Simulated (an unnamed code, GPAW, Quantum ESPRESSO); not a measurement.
# Monolayer T-SnO2: surface electronic structure, part 8 of 8

How far below the vacuum do the levels of monolayer T-SnO2 lie, and where along the normal do they sit? Spin–orbit coupling is left out of the bands unless a step names it.

unnamed code, Quantum ESPRESSO 7.5 and GPAW 26.7.0; DFT, LDA, plane-wave PAW, default files, scalar-relativistic (the session's first sound run).

So far. Step 4 (Bands by layer): The largest force component on a free atom is 0.017 eV/Å, so the atoms are at rest for these settings too.

**10. GPAW with atomic orbitals (continued)**

Level of this step: DFT, LDA, PAW datasets of GPAW, numerical atomic orbitals (LCAO), scalar-relativistic (GPAW).

From the valence-band maximum. The planar mean, electrostatic potential by z:

z (Å), planar mean, electrostatic potential (eV) and a bar from the least value:
```
      0.0        8.4 ##############################
      0.5        8.4 ##############################
      1.0        8.4 ##############################
      1.5        8.4 ##############################
      2.0        8.4 ##############################
      2.5        8.4 ##############################
      3.0        8.4 ##############################
      3.5        8.4 ##############################
      4.0        8.4 ##############################
      4.5        8.4 ##############################
      5.0        8.4 ##############################
      5.5        8.4 ##############################
      6.0        8.4 ##############################
      6.5        8.0 #############################
      7.0        4.9 ##########################
      7.5       -8.3 ############
      8.0      -10.9 ##########
      8.5      -19.9 
      9.0      -11.5 #########
      9.5       -8.8 ############
     10.0        4.4 ##########################
     10.5        7.9 #############################
     11.0        8.4 ##############################
     11.5        8.4 ##############################
     12.0        8.4 ##############################
     12.5        8.4 ##############################
     13.0        8.4 ##############################
     13.5        8.4 ##############################
     14.0        8.4 ##############################
     14.5        8.4 ##############################
     15.0        8.4 ##############################
     15.5        8.4 ##############################
     16.0        8.4 ##############################
     16.5        8.4 ##############################
```

The DOS has structure finer than the step of the table below, so its rows give means over 0.5 eV, whole bins alone (the curve runs from -21.9 to 7.95 eV). Peaks (eV: height): -19.65: 20.4, -14.85: 3.86, -4.05: 3.54, -1.25: 4.53, -0.15: 6.86.

Table of DOS by E, zero at the valence-band maximum; means over each step:

```csv
E (eV),DOS (states/eV/cell)
-21.5,0
-21.0,0.0721
-20.5,3.08
-20.0,6.46
-19.5,10.4
-19.0,0.00340
-18.5,0
-18.0,0.317
-17.5,0.962
-17.0,1.20
-16.5,1.04
-16.0,0.593
-15.5,0.808
-15.0,2.72
-14.5,0.355
-14.0,0
-13.5,0
-13.0,0
-12.5,0
-12.0,0
-11.5,0
-11.0,0
-10.5,0
-10.0,0
-9.5,0
-9.0,0
-8.5,0
-8.0,0
-7.5,0
-7.0,0.419
-6.5,1.37
-6.0,0.675
-5.5,0.503
-5.0,0.291
-4.5,0.682
-4.0,2.43
-3.5,2.10
-3.0,1.66
-2.5,1.39
-2.0,1.05
-1.5,2.01
-1.0,1.87
-0.5,3.83
0.0,3.72
0.5,0.00160
1.0,0
1.5,0
2.0,0
2.5,0.0321
3.0,0.163
3.5,0.268
4.0,0.172
4.5,0.394
5.0,0.701
5.5,1.42
6.0,1.03
6.5,0.389
7.0,0.708
7.5,1.24
```

Levels are drawn here with a half width of 0.15 eV, so heights of A(k,E) don't compare between steps with other widths.

**11. Cross-check between programs**

Same cell, functional and SCF mesh; potentials, basis and cutoffs are each program's own. Levels count from each run's own zero. The LCAO run uses a double-zeta polarised basis, which isn't converged: its levels can miss those of plane waves by tenths of an eV or more, filled ones included.

```
                             quantity  unnamed    QE   GPAW  GPAW LCAO
ionisation potential, upper face (eV)    8.46   8.47   8.47       8.45
                      level at K (eV)   -3.66  -3.67  -3.67      -3.79
                      level at K (eV)   -2.64  -2.64  -2.65      -2.69
                      level at K (eV)   -0.12  -0.12  -0.12      -0.12
                      level at Γ (eV)   -1.34  -1.33  -1.35      -1.32
                      level at Γ (eV)   -0.87  -0.87  -0.86      -0.95
                      level at Γ (eV)   -0.71  -0.71  -0.72      -0.64
                      level at Γ (eV)    2.52   2.52   2.52       2.57
                      level at M (eV)   -3.20  -3.20  -3.21      -3.29
                      level at M (eV)   -1.11  -1.10  -1.12      -1.08
                      level at M (eV)   -0.41  -0.40  -0.40      -0.45
                      level at M (eV)   -0.16  -0.17  -0.16      -0.19
```

**12. Other settings**

This step: DFT, LDA, plane-wave PAW, default files, scalar-relativistic; changed: basis.ecutwfc = "550 eV", scf.convergence.dr2_threshold = 0.0001 (unnamed code).

Other settings are tried.

input.yaml reads:

```yaml
crystal:
  lattice:
    - [3.2305756169, -3.0e-10, 0.0]
    - [-1.6152878082, 2.7977605532, 0.0]
    - [0.0, 0.0, 17.0316038511]
  atoms:
    - { symbol: O, position: [0.3333333333, 0.6666666667, 0.5563795061] }
    - { symbol: Sn, position: [0.0, 0.0, 0.5] }
    - { symbol: O, position: [0.6666666667, 0.3333333333, 0.4436204939] }
kpoints:
  mp_grid: { grid: [12, 12, 1] }
scf:
  occupations: { method: fermi_dirac, width: 0.02 }
  n_extra_bands: 8
  convergence: { dr2_threshold: 0.0001 }
hamiltonian:
  xc: lda
  pseudopotentials: { kind: paw }
output:
  forces: true
  write_potential: true
  volumetric_format: []
  dos:
    projected: true
    de: 0.05
    e_range: [-30, 12]
    method: { smearing: { sigma: 0.12, scheme: gaussian } }
basis:
  ecutwfc: "550 eV"
```

Started as:

```console
> dft run input.yaml --threads 8 --pin off --max-ram 14336MiB --backend cpu --events-out ev --progress --plain --runs-dir out
```

Numbers of over 12 decimals in the logs are rounded to 6 here.

The program printed:

```text
Warning: scf.convergence.dr2_threshold = 1e-4 eV is looser than this run's default, which is 1e-7 eV or tighter. The error in the forces grows as the threshold's square root, so leave the key out unless less accurate forces are enough
[...]
Crystal: 3 atoms, lattice volume = 153.938 Å³
Basis set: ecut = 550 eV, 4493 PW (Γ)
Bands: 21, of which v1, the nominal top of the filled ones, is band 13 counted from 1 (12 counted from 0)
Symmetry: 12 space group operations
[...]
k-points: 19 of 144
[...]
SCF iter   1: F=—  HF=-6989.481156 eV  |F-HF|=—  |Δ(HF+E_count)|=         —  Δρ=9.03e-3  dr2=1.11e-1  ethr=1.77e-3  ⟨swp⟩=8.9  Hψ=2655  notcnv=0  defer=1
[...]
SCF iter   6: F=-6989.448804 eV  HF=-6989.448804 eV  |F-HF|=3.81e-8  |Δ(HF+E_count)|=   2.94e-6  Δρ=1.73e-5  dr2=2.57e-7  ethr=2.73e-8  ⟨swp⟩=18.2  Hψ=3932  notcnv=0
SCF 1 converged in 6 iterations: F = -6989.448804 eV  dr2 = 2.57e-7
[...]
SCF converged after 6 iterations
Free energy (F): -6989.448804 eV
[...]
Internal energy: -6989.448804 eV  (E = F + TS)
E sigma→0 (E₀):  -6989.448804 eV
Fermi energy:    -3.189043 eV
[...]
--- Forces (eV/Å), atoms counted from 1 ---
  atom   1  O      0.00000000     0.00000000     0.01501151
  atom   2  Sn     0.00000000     0.00000000     0.00000000
  atom   3  O     -0.00000000    -0.00000000    -0.01501151
  max |Σ_I F_I| component: 1.85e-17 eV/Å
--- Band table (eV; the first three rows and the last of 19) ---
  k-point 0: bands = [... 9 lower, -5.8178, -5.3486, -5.3486, -5.1884, -1.9531, 1.1950, 3.7176, 3.8799, ... 4 higher]
  k-point 1: bands = [... 9 lower, -6.0389, -5.5803, -5.2302, -4.9202, -1.5889, 1.4114, 3.8167, 4.0192, ... 4 higher]
  k-point 2: bands = [... 9 lower, -6.4599, -5.7326, -5.0811, -4.7467, -0.7685, 1.9177, 4.0530, 4.4368, ... 4 higher]
  k-point 18: bands = [... 9 lower, -8.1369, -7.1145, -4.5977, -4.5977, 1.8121, 4.9027, 6.1422, 6.1422, ... 4 higher]
```

Run time: 0.88 s. Hardware: 8 threads of INTEL XEON PLATINUM 8581C at 2.10GHz (Emerald Rapids), shared host; peak memory 0.62 GiB; 4.9 s of CPU time.

Residual by cycle:

cycle, log10 residual and a bar from the least value:
```
        1       -1.0 ##############################
        2       -1.5 ###########################
        3       -2.9 ####################
        4       -4.4 ###########
        5       -5.1 ########
        6       -6.6
```

The run finished with changed settings (basis.ecutwfc = "550 eV" and scf.convergence.dr2_threshold = 0.0001); it serves as a test.

Side by side:

| quantity | this run | sound run | difference |
| --- | --- | --- | --- |
| free energy (eV) | -6989.4 | -6989.4 | -0.0249 |
| energy at zero smearing (eV) | -6989.4 | -6989.4 | -0.0249 |
| Fermi energy (eV) | -3.1890 | -3.1906 | 0.00151 |
| gap on the k-mesh (eV) | 2.5223 | 2.5207 | 0.00160 |
| share of occupied states in no projected shell (of the occupied states in the window) | 0.0052 | 0.0051 | 1.0e-4 |
| ionisation potential, upper face (eV) | 8.4632 | 8.4642 | -1.0e-3 |
| upper vacuum level less the lowest empty level (Kohn–Sham affinity) (eV) | 5.9409 | 5.9435 | -0.00260 |
| ionisation potential, lower face (eV) | 8.4632 | 8.4642 | -1.0e-3 |

**13. Outcome**

| Property | Result |
| --- | --- |
| ionisation potential | 8.46 eV |
| electron affinity (Kohn–Sham) | 5.94 eV |

What this shows: The valence top of monolayer T-SnO2 lies 8.46 eV below the vacuum and the lowest empty level 5.94 eV. The gap on the path is indirect, from a point between K and Γ to Γ. The scalar-relativistic gap is 0.56 eV wider than in the crystal as given, the usual direction, since the bands that disperse along the stacking narrow in few sheets; relaxation of the sheet may add to it. At 21.2 eV the valence spectrum has its highest listed peaks within 10.8 eV at 0.1 eV (O 2p), 0.4 eV (O 2p), 1.3 eV (O 2p), 3.5 eV (O 2p) and 4.0 eV (O 2p). At 1486.7 eV the valence spectrum has its highest listed peaks within 13 eV at 0.1 eV (O 2p), 0.5 eV (Sn 4d), 3.5 eV (mixed, Sn 5p leading), 4.0 eV (mixed, Sn 5p leading) and 6.4 eV (Sn 5s), and the deeper Sn 4d line at 19.5 eV is higher still (without the spin–orbit splitting that a measurement shows). The shell named is the one with most of the intensity, cross sections included, not always the one with most states there. In the main run, from 1486.7 eV towards hard X-rays the Sn 5s share grows by 15 points, as its cross section falls more slowly with photon energy than those of the shells it gains on. The plane-wave programs agree on the ionisation potential, upper face to 0.01 eV. Over the 11 levels in this table, those of QE differ from the unnamed code's by 0.004 eV on average and 0.008 eV at most, matching each to the nearest level within 0.3 eV. Over the 11 levels in this table, those of GPAW differ from the unnamed code's by 0.008 eV on average and 0.016 eV at most, matching each to the nearest level within 0.3 eV. Over the 11 levels in this table, those of GPAW LCAO differ from the unnamed code's by 0.054 eV on average and 0.126 eV at most, matching each to the nearest level within 0.3 eV. The structure comes from a computed Materials Project entry, not from a measurement. The in-plane lattice is the parent's, not this functional's own, and band edges are sensitive to such strain. Semilocal functionals put filled localised shells such as Sn 4d too near the top of the filled states. Spin–orbit coupling is left out, which matters for the heavy atoms here. The affinity uses the Kohn–Sham gap, which is too small, so the true affinity is lower and the true ionisation potential usually higher.

[Logs are printed without paths, hosts, clocks, repeated set-up lines and the standing remarks that a program may print on its own settings, such as how far it seeks lower states.]

[Hosts, paths, dates, database ids (printed as entryN), source tags and the programs' standing remarks are cut or masked in the printed files.]

[Maps of the electrostatic potential energy from the unnamed code leave out the sawtooth potential of an applied field or a dipole correction, so their vacuum need not be flat; work functions include it.]
